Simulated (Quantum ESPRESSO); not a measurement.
# How volume moves the moments of Te2Mo, part 2 of 2

Aim: follow moments and order energies of Te2Mo with volume.

Quantum ESPRESSO 7.5; PBE with U = 2 eV on Mo d (ortho-atomic projectors); plane waves with GBRV 1.5 PBE potentials, no spin-orbit coupling.

So far: Set-up; Volume 0.92, ferro ++; Volume 0.92, antiferro q=(0,1/2,0) +-+-; Volume 0.92, no spin polarisation.

## 5. Volume 1.08, ferro ++

The input, pw.in:

```
&CONTROL
  calculation = 'scf'
  prefix = 'pwscf'
  outdir = './tmp'
  pseudo_dir = './pseudo'
  disk_io = 'nowf'
  tprnfor = .true.
  tstress = .true.
/
&SYSTEM
  ibrav = 0
  celldm(1) = 8
  nat = 6
  ntyp = 2
  ecutwfc = 40
  ecutrho = 280
  nbnd = 38
  occupations = 'smearing'
  smearing = 'fd'
  degauss = 0.00367493
  nspin = 2
  starting_magnetization(1) = 0
  starting_magnetization(2) = 0.1429
/
&ELECTRONS
  conv_thr = 1.2d-08
  electron_maxstep = 150
  mixing_beta = 0.3
/
ATOMIC_SPECIES
Te    127.6000 te_pbe_v1.uspp.F.UPF
Mo     95.9500 mo_pbe_v1.uspp.F.UPF
CELL_PARAMETERS alat
   0.8526497246547    0.0000000000000    0.0000000000000
  -0.4263248623274    0.7384163220827    0.0000000000000
   0.0000000000000    0.0000000000000    3.3865573851493
ATOMIC_POSITIONS crystal
Te      0.3333333333    0.6666666667    0.6210000000
Te      0.6666666667    0.3333333333    0.1210000000
Te      0.3333333333    0.6666666667    0.8790000000
Te      0.6666666667    0.3333333333    0.3790000000
Mo      0.3333333333    0.6666666667    0.2500000000
Mo      0.6666666667    0.3333333333    0.7500000000
K_POINTS automatic
8 8 2 0 0 0
HUBBARD {ortho-atomic}
U Mo-4d 2.0000
```

Started as:

```console
> OMP_NUM_THREADS=1 mpirun -n 4 pw.x -nk 4 -in pw.in > pw.out
```

What it wrote:

```text
     [... lines left out ...]
Program PWSCF v.7.5 starts
     [... lines left out ...]
     number of atoms/cell      =            6
     [... lines left out ...]
     number of electrons       =        52.00
     number of Kohn-Sham states=           38
     kinetic-energy cutoff     =      40.0000  Ry
     charge density cutoff     =     280.0000  Ry
     scf convergence threshold =      1.2E-08
     [... lines left out ...]
     24 Sym. Ops., with inversion, found (12 have fractional translation)
     [... lines left out ...]
     number of k points=    20  Fermi-Dirac smearing, width (Ry)=  0.0037
     [... lines left out ...]
     iteration # 17     ecut=    40.00 Ry     beta= 0.30
     [... lines left out ...]
     Magnetic moment per site  (integrated on atomic sphere of radius R)
     atom   1 (R=0.271)  charge=  3.3723  magn= -0.0000
     atom   2 (R=0.271)  charge=  3.3723  magn= -0.0000
     atom   3 (R=0.271)  charge=  3.3723  magn= -0.0000
     atom   4 (R=0.271)  charge=  3.3723  magn= -0.0000
     atom   5 (R=0.271)  charge= 11.7434  magn=  0.0001
     atom   6 (R=0.271)  charge= 11.7434  magn=  0.0001
     [... lines left out ...]
     Tr[ns(  5)] (up, down, total) =   2.59977  2.59964  5.19941
     [... lines left out ...]
     Tr[ns(  6)] (up, down, total) =   2.59977  2.59964  5.19941
     [... lines left out ...]
     the Fermi energy is     9.2897 ev
!    total energy              =    -384.40342647 Ry
     estimated scf accuracy    <          8.1E-09 Ry
     smearing contrib. (-TS)   =      -0.00000278 Ry
     [... lines left out ...]
     total magnetization       =     0.00 Bohr mag/cell
     absolute magnetization    =     0.00 Bohr mag/cell
     convergence has been achieved in  17 iterations
     [... lines left out ...]
     Total force =     0.054761     Total SCF correction =     0.000006
     [... lines left out ...]
          total   stress  (Ry/bohr**3)                   (kbar)     P=      -34.81
     [... lines left out ...]
```

The job ended after 90 s (4 MPI ranks of Intel Xeon at 2.70GHz, shared host; peak memory 1 GiB).

Read from the output:

```yaml
smearing_term_ts: 3.79e-5 eV
pressure: -3.481 GPa
magnetization: 0 μB
absolute_magnetization: 0 μB
final_state: non-magnetic
largest_moment: 0 μB
```

## 6. An input with a fault

As a test, an input with a fault in it is run.

Changes to pw.in since step 5:

```diff
@@ -11,3 +11,2 @@
   ibrav = 0
-  celldm(1) = 8
   nat = 6
@@ -21,2 +20,3 @@
   nspin = 2
+  tot_magnetization = 400
   starting_magnetization(1) = 0
@@ -26,3 +26,3 @@
   conv_thr = 1.2d-08
-  electron_maxstep = 150
+  electron_maxstep = 75
   mixing_beta = 0.3
@@ -32,6 +32,6 @@
 Mo     95.9500 mo_pbe_v1.uspp.F.UPF
-CELL_PARAMETERS alat
-   0.8526497246547    0.0000000000000    0.0000000000000
-  -0.4263248623274    0.7384163220827    0.0000000000000
-   0.0000000000000    0.0000000000000    3.3865573851493
+CELL_PARAMETERS angstrom
+   3.5182000000    0.0000000000    0.0000000000
+  -1.7591000000    3.0468505756    0.0000000000
+   0.0000000000    0.0000000000   13.9736000000
 ATOMIC_POSITIONS crystal
```

What it wrote:

```text
     [... lines left out ...]
Program PWSCF v.7.5 starts
     Error in routine setup (1):
     too few spin up bands
 %%%%%%%%%%%%%%%%%%%%%%%%%%%%%%%%%%%%%%%%%%%%%%%%%%%%%%%%%%%%%%%%%%%%%%%%%%%%%%
     stopping ...
```

Elapsed: 0.99 s, on 4 MPI ranks; peak memory 0.05 GiB.

The program refused the input before any cycle.

The program's message: “setup (1): too few spin up bands”

The fault put into the input: tot_magnetization larger than the electron count.

## 7. The series

The runs not shown differ from these in the moved quantity alone.

States, by row:

```csv
volume,ferro ++,"antiferro q=(0,1/2,0) +-+-",no spin polarisation
0.92,non-magnetic,non-magnetic,non-magnetic
0.96,non-magnetic,non-magnetic,non-magnetic
1,non-magnetic,non-magnetic,non-magnetic
1.04,non-magnetic,antiferromagnetic,non-magnetic
1.08,non-magnetic,antiferromagnetic,non-magnetic
```

The largest site moment by volume:

```csv
volume (factor),ferro ++ (μB),"antiferro q=(0,1/2,0) +-+- (μB)"
0.9200,2.7e-5,2.4e-4
0.9600,1.0e-5,2.2e-4
1.0000,1.1e-4,0.0249
1.0400,1.5e-4,0.523
1.0800,1.2e-4,0.797
```

The energy less that of the parallel start by volume; values in meV a seeded atom:

```csv
volume (factor),"antiferro q=(0,1/2,0) +-+-",no spin polarisation
0.9200,0,-0.0341
0.9600,2.2e-5,-0.0345
1.0000,0.00436,-0.0349
1.0400,-4.57,-0.0353
1.0800,-21.3,-0.0355
```

Energy over the lowest against volume; values in meV an atom:

```csv
volume (factor),ferro ++,"antiferro q=(0,1/2,0) +-+-",no spin polarisation
0.9200,122,122,122
0.9600,49.8,49.8,49.8
1.0000,11.9,11.9,11.8
1.0400,1.52,0,1.51
1.0800,13.4,6.31,13.4
```

## 8. Outcome

- moment, parallel start: 1.0e-5 to 1.5e-4 μB
- states met from these starts: antiferromagnetic and non-magnetic

**Reading.** The parallel start holds no moment at any point. Some or all runs of the second start lost their moments or typed signs, and their energies are those of the state reached. The largest moment of the start antiferro q=(0,1/2,0) +-+- lies between 2.2e-4 and 0.797 μB.

[Logs and program files are shortened in this print: banners, set-up blocks, solver, clock and traceback lines can be left out without a mark of their own.]

[Logs are printed without paths, hosts, clocks, repeated set-up lines and the standing remarks that a program may print on its own settings, such as how far it seeks lower states.]

[Hosts, paths, dates, database ids (printed as entryN), source tags and the programs' standing remarks are cut or masked in the printed files.]

[Where a cell is said to come from a database of computed structures, the database is the Materials Project.]
